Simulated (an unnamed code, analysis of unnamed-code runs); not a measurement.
# Hyperfine coupling of the F+ centre in corundum (PBE), part 2 of 2

Aim: the hyperfine coupling of the F+ centre in corundum, to be set beside the measurement. Set-up: PBE, 80-site cell, PBE lattice, 420 eV, k: the single point 1/4 1/4 1/4 then 2x2x2 shifted 0.5 0.5 0.5, relaxed to 0.1 eV/A. The model is a cell of 80 host atoms with 1 O taken out. The isotropic coupling follows from the spin density at the nucleus, the nuclear g-factor and the total spin.

unnamed code; PBE, 80-site cell, PBE lattice, 420 eV, k: the single point 1/4 1/4 1/4 then 2x2x2 shifted 0.5 0.5 0.5, relaxed to 0.1 eV/A.

So far: The structure; Relaxation, charge +1.

## Step 2: Relaxation, charge +1 (continued)

Level of this step: plane-wave PAW DFT, PBE; relaxation of all atoms of a defect supercell (unnamed code).

Relaxation path:

```tsv
step	energy less that of the first step (eV)	largest force component (eV/Å)
1	0.0000	1.9231
2	-0.6178	0.6118
3	-0.7376	0.1640
4	-0.7554	0.0245
```

Forces are held to the 2 operations that the run works with; a distortion that breaks them can't arise in this run.

The atoms that moved most (Å):

```tsv
atom	dx	dy	dz	length
Al31	-0.039	-0.089	-0.070	0.120
Al71	0.096	-0.011	0.070	0.120
Al23	-0.050	0.063	-0.067	0.105
Al24	-0.030	0.075	0.067	0.105
O8	0.056	-0.026	-0.008	0.062
O69	-0.005	-0.061	0.008	0.062
O35	0.037	0.005	-0.038	0.053
O27	-0.023	-0.030	0.038	0.053
```

Neighbours of the ideal centre at the end:

```tsv
atom	distance (Å)
Al31	1.991
Al71	1.991
Al24	2.097
Al23	2.097
O8	2.491
O69	2.491
O26	2.621
O65	2.621
```

Read from the output:

| Property | Result |
| --- | --- |
| free energy | -43995.2238 eV |
| total moment | 1 μB |
| integral of the absolute spin density | 1.040 μB |
| spin contamination | 0.002226 |

The relaxation ends 9.6 meV an atom lower, with a largest force component of 0.024 eV/Å.

## Step 3: Contact spin densities

The relaxed structure is kept, and the final numbers are taken at the final level and k-points.

This step: plane-wave PAW DFT, PBE; single point of a defect supercell.

The input, point/input.yaml:

```yaml
crystal:
  lattice:
    - [4.80871308, 2.77631179, 8.74900355]
    - [-4.80871308, 2.77631179, 8.74900355]
    - [0.0, -5.55262359, 8.74900355]
  atoms:
    - { symbol: Al, position: [0.174901927, 0.177931314, 0.175029352] }
    - { symbol: Al, position: [0.073728106, 0.074488688, 0.072154967] }
[... 5 atom lines left out ...]
    - { symbol: O, position: [0.225857555, 0.020462975, 0.377806145] }
[... 6 atom lines left out ...]
    - { symbol: O, position: [0.278019611, 0.47410565, 0.625327399] }
[... 7 atom lines left out ...]
    - { symbol: Al, position: [0.319976411, 0.830325465, 0.313816888] }
    - { symbol: Al, position: [0.430023589, 0.936183112, 0.419674535] }
[... 1 atom line left out ...]
    - { symbol: O, position: [0.127555481, 0.777446206, 0.472365641] }
    - { symbol: O, position: [0.469218621, 0.627048031, 0.283090408] }
[... 3 atom lines left out ...]
    - { symbol: Al, position: [0.164043253, 0.672054422, 0.684074573] }
[... 3 atom lines left out ...]
    - { symbol: O, position: [0.280781379, 0.966909592, 0.622951969] }
[... 1 atom line left out ...]
    - { symbol: O, position: [0.471980389, 0.624672601, 0.77589435] }
[... 27 atom lines left out ...]
    - { symbol: O, position: [0.622444519, 0.777634359, 0.472553794] }
[... 3 atom lines left out ...]
    - { symbol: O, position: [0.524142445, 0.872193855, 0.229537025] }
[... 1 atom line left out ...]
    - { symbol: Al, position: [0.585956747, 0.565925427, 0.577945578] }
[... 7 atom lines left out ...]
    - { symbol: O, position: [0.528000574, 0.875391691, 0.721197284] }
total_charge: 1
basis:
  ecutwfc: 420
  xc_grid: 2
hamiltonian:
  xc: pbe
kpoints:
  mp_grid: { grid: [2, 2, 2], shift: [0.5, 0.5, 0.5] }
magnetization:
  spin_polarized: true
  initial_magnetization: 1
  spin_locking: { lock_magnetization: hard }
scf:
  occupations: { method: fermi_dirac, width: 0.01 }
  max_iter: 120
output:
  forces: true
  efg: {}
  eigenvalues: true
checkpoint:
  read: "../relax.run"
```

Started as:

```console
> dft run input.yaml --threads 2 --pin off --max-ram 3768MiB --backend cpu --events-out ev --progress --plain --runs-dir out
```

Numbers of over 12 decimals in the logs are rounded to 6 here.

Log:

```text
[...]
Crystal: 79 atoms, lattice volume = 700.821 Å³
Basis set: ecut = 420 eV, 13757 PW (Γ), exchange–correlation on 144×144×144 points (8 copies of the dense FFT grid, shifted against one another)
Bands: 268, of which v1, the nominal top of the filled ones, is band 189 counted from 1 (188 counted from 0)
Symmetry: 2 space group operations
[...]
k-points: 3 of 8 (time reversal used)
[...]
Starting moments: Σ|m| = 1 μB on 79 of 79 sites; this step starts from the density that it was given
[...]
iter 1 solved again at ethr=3.42e-7 eV; its pass at ethr=3.10e-3 eV (dr2=1.29e-3 eV) is discarded
[...]
atom  27  O  V_zz =    -3.781065   η = 0.6364   by run symmetry: allowed
[...]
atom  31  Al V_zz =    +2.157101   η = 0.2766   by run symmetry: allowed
[...]
atom  35  O  V_zz =    -3.781065   η = 0.6364   by run symmetry: allowed
[...]
atom  65  O  V_zz =    -4.842188   η = 0.6552   by run symmetry: allowed
[...]
atom  69  O  V_zz =    -4.377154   η = 0.3362   by run symmetry: allowed
[...]
atom  71  Al V_zz =    +2.157101   η = 0.2766   by run symmetry: allowed
[...]
--- Band table (eV; the first three rows and the last of 6) ---
[...]
[... further k-points left out ...]
[key lines of the parts left out:]
SCF converged after 7 iterations
Magnetization: 1.0000 μB (189.0000 up, 188.0000 down)
Free energy (F): -43995.474173 eV
Fermi energy:    10.458024 (↑ 11.642910, ↓ 9.171755) eV
```

Run time: 84 s. Hardware: 2 threads of Intel Xeon Platinum 8488C (Sapphire Rapids), shared host; peak memory 2.5 GiB.

In the SCF lines HF is the Harris–Foulkes energy and dr2 the Hartree energy of the density residual, in eV; the loop may stop once dr2 is under the threshold and the program's other checks hold. Hψ counts applications of the Hamiltonian.

Read from the output:

```yaml
free_energy: -43995.4742 eV
total_moment: 1 μB
integral_of_the_absolute_spin_density: 1.037 μB
spin_contamination: 0.002150
```

The atoms' spheres hold 0.28 of the 1 μB, none over 0.03 μB.

Isotropic hyperfine couplings from the contact spin densities (Fermi contact term with core polarisation, no dipolar part), the largest:

```tsv
atom	isotope	distance from the centre (Å)	contact spin density (e/Å³)	A (MHz)
Al31	27Al	1.99	0.893	154.3
Al71	27Al	1.99	0.893	154.3
Al23	27Al	2.10	0.208	36.0
Al24	27Al	2.10	0.208	36.0
O26	17O	2.62	0.289	-26.0
O65	17O	2.62	0.289	-26.0
O8	17O	2.49	0.256	-23.0
O69	17O	2.49	0.256	-23.0
O15	17O	2.73	0.157	-14.1
O37	17O	2.73	0.157	-14.1
```

## Step 4: Summary of results

```json
{"27Al, the pair with the larger coupling": "154.3 MHz", "27Al, the pair with the smaller coupling": "36.0 MHz", "integral of the absolute spin density": "1.04 μB", "time of the whole chain": "2.9 min on 2 threads"}
```

What this shows: 27Al, the pair with the larger coupling: computed 154.3 MHz, measured 147 MHz; 7.3 MHz (5 %) above the measurement. 27Al, the pair with the smaller coupling: computed 36.0 MHz, measured 29.8 MHz; 6.2 MHz (21 %) above the measurement. Only the isotropic (Fermi contact) part is computed, with core polarisation; no vibrational averaging.

[Logs are printed without paths, hosts, clocks, repeated set-up lines and the standing remarks that a program may print on its own settings, such as how far it seeks lower states.]

[Hosts, paths, dates, database ids (printed as entryN), source tags and the programs' standing remarks are cut or masked in the printed files.]

[For some hosts the program warned that the k-mesh of the response run may be too coarse for force constants and the static dielectric constant; such warnings are not shown here.]
